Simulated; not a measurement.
# Collinear magnetic orders of KMnP, part 2 of 2

Aim: find out whether KMnP carries moments, and which collinear order costs least.

Plane-wave spin-polarised DFT; first run at PBEsol; each input names its own settings.

So far, largest site moment (μB): step 2 (start 1: ferro ++) 3.73; step 3 (order 2, typed as antiferro +−) 3.73.

In doubt: warnings of the run leave room for a lower electronic state (steps 4, 5), so energies may not be the lowest and differences between runs may mislead.

### Step 4. Run 3 (antiferro q=(0,1/2,0) +−+−)

Level of this step: PBEsol; plane-wave spin-polarised DFT, collinear, default PAW files, self-consistent single point.

Wavevectors q are in fractions of the reciprocal vectors of the first cell as typed.

This order needs a doubled cell of 12 atoms.

input.yaml

```yaml
crystal:
  lattice:
    - [4.275, 0.0, 0.0]
    - [0.0, 8.55, 0.0]
    - [0.0, 0.0, 7.668]
  atoms:
    - { symbol: K, position: [0.5, 0.0, 0.644] }
    - { symbol: K, position: [0.5, 0.5, 0.644] }
    - { symbol: K, position: [0.0, 0.25, 0.356] }
    - { symbol: K, position: [0.0, 0.75, 0.356] }
    - { symbol: Mn, position: [0.0, 0.0, 0.0], spin: 3.5 }
    - { symbol: Mn, position: [0.0, 0.5, 0.0], spin: -3.5 }
    - { symbol: Mn, position: [0.5, 0.25, 0.0], spin: 3.5 }
    - { symbol: Mn, position: [0.5, 0.75, 0.0], spin: -3.5 }
    - { symbol: P, position: [0.5, 0.0, 0.188] }
    - { symbol: P, position: [0.5, 0.5, 0.188] }
    - { symbol: P, position: [0.0, 0.25, 0.812] }
    - { symbol: P, position: [0.0, 0.75, 0.812] }
magnetization:
  spin_polarized: true
kpoints:
  mp_grid: { grid: [10, 5, 6] }
hamiltonian:
  xc: pbesol
scf:
  occupations: { method: fermi_dirac, width: 0.1 }
checkpoint:
  write: ground.run
  compress: false
  write_wavefunctions: false
  write_every: 100000
```

Launch:

```
> dft run input.yaml --threads 4 --pin off --max-ram 8192MiB --backend cpu --events-out ev --progress --plain --runs-dir out
```

Numbers of over 12 decimals in the logs are rounded to 6 here.

Log:

```text
[...]
Crystal: 12 atoms, lattice volume = 280.275 Å³
Basis set: ecut = 420 eV, 5435 PW (Γ)
Bands: 78, of which v1, the nominal top of the filled ones, is band 58 counted from 1 (57 counted from 0)
Symmetry: 4 space group operations
[...]
k-points: 96 of 300
[...]
Starting moments: Σ|m| = 14 μB on 4 of 12 sites
[...]
Free energy (F): -24502.258829 eV
[...]
Internal energy: -24502.147599 eV  (E = F + TS)
E sigma→0 (E₀):  -24502.203214 eV
Entropy (-TS):   -0.111230 eV (-9.269 meV/atom)
Fermi energy:    7.557124 eV
[...]
[key lines of the parts left out:]
SCF converged after 12 iterations
Magnetization: 0.0000 μB (58.0000 up, 58.0000 down)
```

The job ended after 47 s (4 threads of Intel Xeon 6975P-C (Granite Rapids), shared host; peak memory 2.6 GiB).

Site moment by atom:

```
atom  site moment (μB)
  K1              0.00
  K2              0.00
  K3              0.00
  K4              0.00
 Mn5              3.76
 Mn6             -3.76
 Mn7              3.76
 Mn8             -3.76
  P9              0.01
 P10             -0.01
 P11              0.01
 P12             -0.01
```

The run ends antiferromagnetic, with moments up to 3.76 μB, 83.6 meV an atom below the first run in free energy.

### Step 5. Run 4 (antiferro q=(1/2,1/2,0) +−+−)

The density is converged from the given moments; the state reached depends on that start.

The cell is doubled to 12 atoms to hold this order.

This run holds the same structure in another cell (a 4.275 → 8.550 Å, b 8.550 → 6.046 Å, γ 90.0 → 45.0°).

input.yaml, the sections that differ from step 4:

```yaml
crystal:
  lattice:
    - [8.55, 0.0, 0.0]
    - [4.275, 4.275, 0.0]
    - [0.0, 0.0, 7.668]
  atoms:
    - { symbol: K, position: [0.25, 0.0, 0.644] }
    - { symbol: K, position: [0.75, 0.0, 0.644] }
    - { symbol: K, position: [0.75, 0.5, 0.356] }
    - { symbol: K, position: [0.25, 0.5, 0.356] }
    - { symbol: Mn, position: [0.0, 0.0, 0.0], spin: 3.5 }
    - { symbol: Mn, position: [0.5, 0.0, 0.0], spin: -3.5 }
    - { symbol: Mn, position: [0.0, 0.5, 0.0], spin: 3.5 }
    - { symbol: Mn, position: [0.5, 0.5, 0.0], spin: -3.5 }
    - { symbol: P, position: [0.25, 0.0, 0.188] }
    - { symbol: P, position: [0.75, 0.0, 0.188] }
    - { symbol: P, position: [0.75, 0.5, 0.812] }
    - { symbol: P, position: [0.25, 0.5, 0.812] }
kpoints:
  mp_grid: { grid: [5, 10, 6] }
# magnetization, hamiltonian, scf, checkpoint: as in step 4
```

Log:

```text
[...]
Crystal: 12 atoms, lattice volume = 280.275 Å³
Basis set: ecut = 420 eV, 5437 PW (Γ)
Bands: 78, of which v1, the nominal top of the filled ones, is band 58 counted from 1 (57 counted from 0)
Symmetry: 8 space group operations
[...]
k-points: 72 of 300
[...]
Starting moments: Σ|m| = 14 μB on 4 of 12 sites
[...]
Free energy (F): -24502.485482 eV
[...]
Internal energy: -24502.464048 eV  (E = F + TS)
E sigma→0 (E₀):  -24502.474765 eV
Entropy (-TS):   -0.021435 eV (-1.786 meV/atom)
Fermi energy:    7.445743 eV
[...]
[key lines of the parts left out:]
SCF converged after 11 iterations
Magnetization: 0.0000 μB (58.0000 up, 58.0000 down)
```

It took 35 s on 4 threads; peak memory 2.2 GiB.

The run ends antiferromagnetic, with moments up to 3.75 μB, 102 meV an atom below the first run in free energy.

### Step 6. Energies of the orders

Lowest of the starts tried; no proof of the ground state. Ranking, by row:

| typed order | final state | order kept | energy over the lowest (meV an atom) | energy (meV a magnetic atom) | largest moment (μB) | net moment (μB a cell) | atoms |
| --- | --- | --- | --- | --- | --- | --- | --- |
| antiferro +- | antiferromagnetic | yes | 0 | 0 | 3.726 | 0 | 6 |
| antiferro q=(1/2,1/2,0) +-+- | antiferromagnetic | yes | 43.62 | 130.9 | 3.747 | 0 | 12 |
| antiferro q=(0,1/2,0) +-+- | antiferromagnetic | yes | 62.51 | 187.5 | 3.755 | 0 | 12 |
| ferro ++ | ferromagnetic | yes | 146.1 | 438.4 | 3.73 | 8.418 | 6 |

### Step 7. Do the couplings give these energies?

Couplings from a run on the lowest state (constrained moments), the nearest shells, then any above a tenth of the largest J:

| pair | distance (Å) | mean J (meV) | range within the shell (meV) |
| --- | --- | --- | --- |
| Mn–Mn | 3.02 | -57.4 | 0 |
| Mn–Mn | 4.28 | -19.8 | 0 |
| Mn–Mn | 6.05 | 0.412 | 0 |
| Mn–Mn | 6.76 | 0.0444 | 0 |
| Mn–Mn | 7.67 | 0.00574 | 0 |
| Mn–Mn | 8.24 | 0.0469 | 0 |
| Mn–Mn | 8.55 | 0.207 | 0 |
| Mn–Mn | 8.78 | 0.00468 | 0 |

With E = −Σ J e·e over ordered pairs, summed pair by pair out to 11.48 Å, the orders cost (meV a magnetic atom):

```csv
typed order,self-consistent,from the couplings
antiferro +-,0.0,0.0
"antiferro q=(1/2,1/2,0) +-+-",130.9,69.5
"antiferro q=(0,1/2,0) +-+-",187.5,151.0
ferro ++,438.4,456.5
```

### Step 8. Results

```json
{
  "lowest state found": "antiferromagnetic (typed antiferro +−)",
  "largest site moment in that state": "3.73 μB",
  "net moment a cell in that state": "0 μB",
  "next state": "antiferromagnetic, 131 meV a magnetic atom higher"
}
```

Of the runs that finished, the antiferromagnetic state from the start «antiferro +−» lies lowest, with moments up to 3.73 μB, 131 meV a magnetic atom below the next, another antiferromagnetic state. The moments on Mn change by no more than 1 % between the orders, so they keep their size. A coupling run on the lowest state with moments reads a negative rotation (-1.8 meV a cell at q = (0.00, 0.00, -0.50) of its cell, a point of a coarse mesh), so another order, collinear or not, may lie lower; for orders in the ranking the self-consistent energies outweigh this reading. The couplings rank the orders as the self-consistent runs do; the largest miss is 61.4 meV, on an order at 131 meV.

What this leaves open: Only free energies at a smearing of 0.1 eV are compared; with states at the Fermi level the differences shift at zero width. Only 4 distinct collinear end states were compared; further patterns, canted and longer-period orders are not in the ranking. The cell is a database entry; whether it is the phase that this substance takes at low temperature was not checked, so the results belong to this structure alone.

[Logs and program files are shortened in this print: banners, set-up blocks, solver, clock and traceback lines can be left out without a mark of their own.]

[Logs are printed without paths, hosts, clocks, repeated set-up lines and the standing remarks that a program may print on its own settings, such as how far it seeks lower states.]

[Hosts, paths, dates, database ids (printed as entryN), source tags and the programs' standing remarks are cut or masked in the printed files.]

[Where a cell is said to come from a database of computed structures, the database is the Materials Project.]
